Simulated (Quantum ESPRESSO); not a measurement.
**Magnetic state of BaCo2As2 from several starts**

A self-consistent run ends on one state, which hangs on the start. Several orders of BaCo2As2 are started in Quantum ESPRESSO and their energies compared.

Method: PBEsol; plane waves with GBRV 1.5 PBEsol potentials, no spin-orbit coupling, in Quantum ESPRESSO 7.5.

Report form: the programs' logs are mostly left out.

**1. Set-up**

The structure is tetragonal, space group I4/mmm (No. 139). The conventional cell has a = 4.002 Å, b = 4.002 Å, c = 12.391 Å, α = 90.00°, β = 90.00°, γ = 90.00°. Nearest to Ba lie 8 As at 3.43 Å and 8 Co at 3.69 Å. Co has 4 As at 2.31 Å and 4 Co at 2.83 Å and 4 Ba at 3.69 Å nearest. Nearest to As lie 4 Co at 2.31 Å and 4 Ba at 3.43 Å. Farther neighbours are not listed.

The cell comes from Materials Project 2023-11-01, a database of computed structures, and need not be the stable phase.

**2. Run 1 (ferro ++)**

The signs are those of the starting moments on the seeded atoms, the atoms that are given a moment.

pw.in reads:

```
&CONTROL
  calculation = 'scf'
  prefix = 'pwscf'
  outdir = './tmp'
  pseudo_dir = './pseudo'
  disk_io = 'nowf'
/
&SYSTEM
  ibrav = 0
  celldm(1) = 8
  nat = 5
  ntyp = 3
  ecutwfc = 40
  ecutrho = 280
  nbnd = 39
  occupations = 'smearing'
  smearing = 'fd'
  degauss = 0.00734986
  nspin = 2
  starting_magnetization(1) = 0
  starting_magnetization(2) = 0.1176
  starting_magnetization(3) = 0
/
&ELECTRONS
  conv_thr = 1d-08
  electron_maxstep = 150
  mixing_beta = 0.3
/
ATOMIC_SPECIES
Ba    137.3270 ba_pbesol_v1.uspp.F.UPF
Co     58.9332 co_pbesol_v1.2.uspp.F.UPF
As     74.9216 as_pbesol_v1.uspp.F.UPF
CELL_PARAMETERS alat
  -0.4726601509553    0.4726601509553    1.4634997264498
   0.4726601509553   -0.4726601509553    1.4634997264498
   0.4726601509553    0.4726601509553   -1.4634997264498
ATOMIC_POSITIONS crystal
Ba      0.0000000000    0.0000000000    0.0000000000
Co      0.7500000000    0.2500000000    0.5000000000
Co      0.2500000000    0.7500000000    0.5000000000
As      0.6570818800    0.6570818800    0.0000000000
As      0.3429181200    0.3429181200    0.0000000000
K_POINTS automatic
10 10 10 0 0 0
```

Launch:

```console
OMP_NUM_THREADS=1 mpirun -n 4 pw.x -nk 4 -in pw.in > pw.out
```

Elapsed: 6.7 min, on 4 MPI ranks of Arm Neoverse V2, shared host; peak memory 1.1 GiB.

Spin moment in the atom's sphere by atom:

```tsv
atom	spin moment in the atom's sphere (μB)
Ba1	0.012
Co2	0.484
Co3	0.484
As4	-0.004
As5	-0.004
```

Numbers from this step:

```yaml
smearing_term_ts: 0.1270 eV
magnetization: 0.992 μB
absolute_magnetization: 1.084 μB
final_state: ferromagnetic
```

Spin density in the ac plane of the conventional cell at fractional y = 0.000, with atoms of Ba and Co and As within 0.2 Å of it.

Ten even steps from '0' (0.0 e/Å³) to '9' (1.1 e/Å³), each cell a mean:
```
00000000000000
00000000000000
00000000000000
00000000000000
00000000000000
00000059300000
00000035100000
00000000000000
00000000000000
00000000000000
00000000000000
00000000000000
00000000000000
00000000000000
00000000000000
00000000000000
00000000000000
00000069300000
00000035100000
00000000000000
00000000000000
00000000000000
00000000000000
00000000000000
```
Columns run along a (4.0 Å), rows up along c (12.4 Å), edges of the conventional cell, whose origin can differ from the input's. Atoms in or near the plane, at fractional coordinates: Ba at (0.00, 0.00), Co at (0.50, 0.75), Co at (0.50, 0.25), As at (0.00, 0.66), As at (0.00, 0.34).

Valence density in the ac plane of the conventional cell at fractional y = 0.000, with atoms of Ba and Co and As within 0.2 Å of it. It is the smooth field of the valence electrons, not physical close to the nuclei.

Ten steps, logarithmic in the rise over the least value, from '0' (-1 e/Å³) to '9' (33 e/Å³), each cell a mean:
```
23432222223443
43322222222333
22222222222222
22222222222222
22223355432222
22223699853222
33333589743333
33333334333333
43332222223333
33322222222333
22222222222222
22222222222222
22222222222222
32222222222223
33332222222333
43333222223333
33333355433333
33333699853333
22223589743222
22222334332222
22222222222222
33222222222223
44332222222344
03433222223442
```
Columns run along a (4.0 Å), rows up along c (12.4 Å), edges of the conventional cell, whose origin can differ from the input's. Atoms in or near the plane, at fractional coordinates: Ba at (0.00, 0.00), Co at (0.50, 0.75), Co at (0.50, 0.25), As at (0.00, 0.66), As at (0.00, 0.34).

**3. Start 2: antiferro q=(0,1/2,0) +−+−**

This order needs a doubled cell of 10 atoms. The wavevector q is in fractions of the reciprocal vectors of the crystal's primitive cell, as the cells of these inputs are built from it; moments change sign between cells as cos(2π q·R).

pw.in reads:

```
&CONTROL
  calculation = 'scf'
  prefix = 'pwscf'
  outdir = './tmp'
  pseudo_dir = './pseudo'
  disk_io = 'nowf'
/
&SYSTEM
  ibrav = 0
  celldm(1) = 8
  nat = 10
  ntyp = 4
  ecutwfc = 40
  ecutrho = 280
  nbnd = 69
  occupations = 'smearing'
  smearing = 'fd'
  degauss = 0.00734986
  nspin = 2
  starting_magnetization(1) = 0
  starting_magnetization(2) = 0.1176
  starting_magnetization(3) = -0.1176
  starting_magnetization(4) = 0
/
&ELECTRONS
  conv_thr = 2d-08
  electron_maxstep = 150
  mixing_beta = 0.3
/
ATOMIC_SPECIES
Ba    137.3270 ba_pbesol_v1.uspp.F.UPF
Co1    58.9332 co_pbesol_v1.2.uspp.F.UPF
Co2    58.9332 co_pbesol_v1.2.uspp.F.UPF
As     74.9216 as_pbesol_v1.uspp.F.UPF
CELL_PARAMETERS alat
  -0.4726601509553    0.4726601509553    1.4634997264498
   0.9453203019105   -0.9453203019105    2.9269994528996
   0.4726601509553    0.4726601509553   -1.4634997264498
ATOMIC_POSITIONS crystal
Ba      0.0000000000    0.0000000000    0.0000000000
Ba      0.0000000000    0.5000000000    0.0000000000
Co1     0.7500000000    0.1250000000    0.5000000000
Co2     0.7500000000    0.6250000000    0.5000000000
Co1     0.2500000000    0.3750000000    0.5000000000
Co2     0.2500000000    0.8750000000    0.5000000000
As      0.6570818800    0.3285409400    0.0000000000
As      0.6570818800    0.8285409400    0.0000000000
As      0.3429181200    0.1714590600    0.0000000000
As      0.3429181200    0.6714590600    0.0000000000
K_POINTS automatic
10 5 10 0 0 0
```

The job ended after 61 min (4 MPI ranks; peak memory 3 GiB).

Residual by cycle:

cycle, log10 residual and a bar from the least value:
```
        1        2.8 ##############################
        3        2.1 ############################
        6        0.8 #######################
        8        0.8 #######################
       11        0.5 ######################
       13       -1.5 ################
       16       -2.4 #############
       18       -2.4 #############
       21       -4.8 #####
       23       -5.8 #
       26       -6.1 #
       28       -6.3
```

The run was cut off at its time limit.

After 28 cycles the residual stands at 5.4e-7.

**4. Run 3 (antiferro q=(1/2,1/2,1/2) +−−+)**

The cell is doubled to 10 atoms to hold this order.

pw.in reads:

```
&CONTROL
  calculation = 'scf'
  prefix = 'pwscf'
  outdir = './tmp'
  pseudo_dir = './pseudo'
  disk_io = 'nowf'
/
&SYSTEM
  ibrav = 0
  celldm(1) = 8
  nat = 10
  ntyp = 4
  ecutwfc = 40
  ecutrho = 280
  nbnd = 69
  occupations = 'smearing'
  smearing = 'fd'
  degauss = 0.00734986
  nspin = 2
  starting_magnetization(1) = 0
  starting_magnetization(2) = 0.1176
  starting_magnetization(3) = -0.1176
  starting_magnetization(4) = 0
/
&ELECTRONS
  conv_thr = 2d-08
  electron_maxstep = 150
  mixing_beta = 0.3
/
ATOMIC_SPECIES
Ba    137.3270 ba_pbesol_v1.uspp.F.UPF
Co1    58.9332 co_pbesol_v1.2.uspp.F.UPF
Co2    58.9332 co_pbesol_v1.2.uspp.F.UPF
As     74.9216 as_pbesol_v1.uspp.F.UPF
CELL_PARAMETERS alat
  -0.9453203019105    0.9453203019105    2.9269994528996
   0.0000000000000    0.0000000000000    2.9269994528996
   0.0000000000000    0.9453203019105    0.0000000000000
ATOMIC_POSITIONS crystal
Ba      0.0000000000    0.0000000000    0.0000000000
Ba      0.5000000000    0.0000000000    0.0000000000
Co1     0.0000000000    0.2500000000    0.5000000000
Co2     0.5000000000    0.2500000000    0.5000000000
Co2     0.5000000000    0.7500000000    0.5000000000
Co1     0.0000000000    0.7500000000    0.5000000000
As      0.0000000000    0.6570818800    0.0000000000
As      0.5000000000    0.6570818800    0.0000000000
As      0.0000000000    0.3429181200    0.0000000000
As      0.5000000000    0.3429181200    0.0000000000
K_POINTS automatic
5 10 10 0 0 0
```

Wall time 20 min (4 MPI ranks); peak memory 2.2 GiB; 81 min of CPU time.

Spin moment in the atom's sphere by atom:

```tsv
atom	spin moment in the atom's sphere (μB)
Ba1	0.0000
Ba2	0.0000
Co3	0.0002
Co4	0.0004
Co5	0.0004
Co6	0.0002
As7	0.0000
As8	0.0000
As9	0.0000
As10	0.0000
```

Numbers from this step:

```yaml
smearing_term_ts: 0.3451 eV
magnetization: 0 μB
absolute_magnetization: 0 μB
final_state: non-magnetic
```

**5. Run 4, typed as no spin polarisation**

pw.in reads:

```
&CONTROL
  calculation = 'scf'
  prefix = 'pwscf'
  outdir = './tmp'
  pseudo_dir = './pseudo'
  disk_io = 'nowf'
/
&SYSTEM
  ibrav = 0
  celldm(1) = 8
  nat = 5
  ntyp = 3
  ecutwfc = 40
  ecutrho = 280
  nbnd = 37
  occupations = 'smearing'
  smearing = 'fd'
  degauss = 0.00734986
/
&ELECTRONS
  conv_thr = 1d-08
  electron_maxstep = 150
  mixing_beta = 0.3
/
ATOMIC_SPECIES
Ba    137.3270 ba_pbesol_v1.uspp.F.UPF
Co     58.9332 co_pbesol_v1.2.uspp.F.UPF
As     74.9216 as_pbesol_v1.uspp.F.UPF
CELL_PARAMETERS alat
  -0.4726601509553    0.4726601509553    1.4634997264498
   0.4726601509553   -0.4726601509553    1.4634997264498
   0.4726601509553    0.4726601509553   -1.4634997264498
ATOMIC_POSITIONS crystal
Ba      0.0000000000    0.0000000000    0.0000000000
Co      0.7500000000    0.2500000000    0.5000000000
Co      0.2500000000    0.7500000000    0.5000000000
As      0.6570818800    0.6570818800    0.0000000000
As      0.3429181200    0.3429181200    0.0000000000
K_POINTS automatic
10 10 10 0 0 0
```

It took 3.1 min on 4 MPI ranks; peak memory 0.63 GiB.

Read from the output:

```yaml
smearing_term_ts: 0.1725 eV
final_state: non-magnetic (no spin polarisation)
```

**6. Energies of the orders**

An order is kept where moments of 0.15 μB or more survive with the typed signs; meshes match where a doubled cell samples the same k points as the first cell.

Orders:

```tsv
start	final state	typed order kept	energy over the lowest (meV a seeded atom)	largest site moment (μB)	net moment (μB a cell of the first run)	mesh matched	CPU time (s)
ferro ++	ferromagnetic	yes	0	0.4844	0.9919	yes	1611
antiferro q=(1/2,1/2,1/2) +--+	non-magnetic	no	8.352	0	5.84e-4	yes	4833
no spin polarisation	non-magnetic	-	8.307	0	0	yes	745.2
```

**7. What came out**

| Item | Value |
| --- | --- |
| lowest state found | ferromagnetic (from ferro ++) |
| largest site moment | 0.484 μB |
| state without moments | 8.31 meV a seeded atom higher |

**Reading.** At this level spin polarisation gains little. 1 start lost its moments. Only these 3 starts were compared; other wavevectors, canted and longer-period orders were not. 1 further start did not converge. Energies are free energies at an electronic temperature of 1160 K, which lowers moments and differences where the moments are itinerant.

[Logs and program files are shortened in this print: banners, set-up blocks, solver, clock and traceback lines can be left out without a mark of their own.]

[Logs are printed without paths, hosts, clocks, repeated set-up lines and the standing remarks that a program may print on its own settings, such as how far it seeks lower states.]

[Hosts, paths, dates, database ids (printed as entryN), source tags and the programs' standing remarks are cut or masked in the printed files.]

[Where a cell is said to come from a database of computed structures, the database is the Materials Project.]
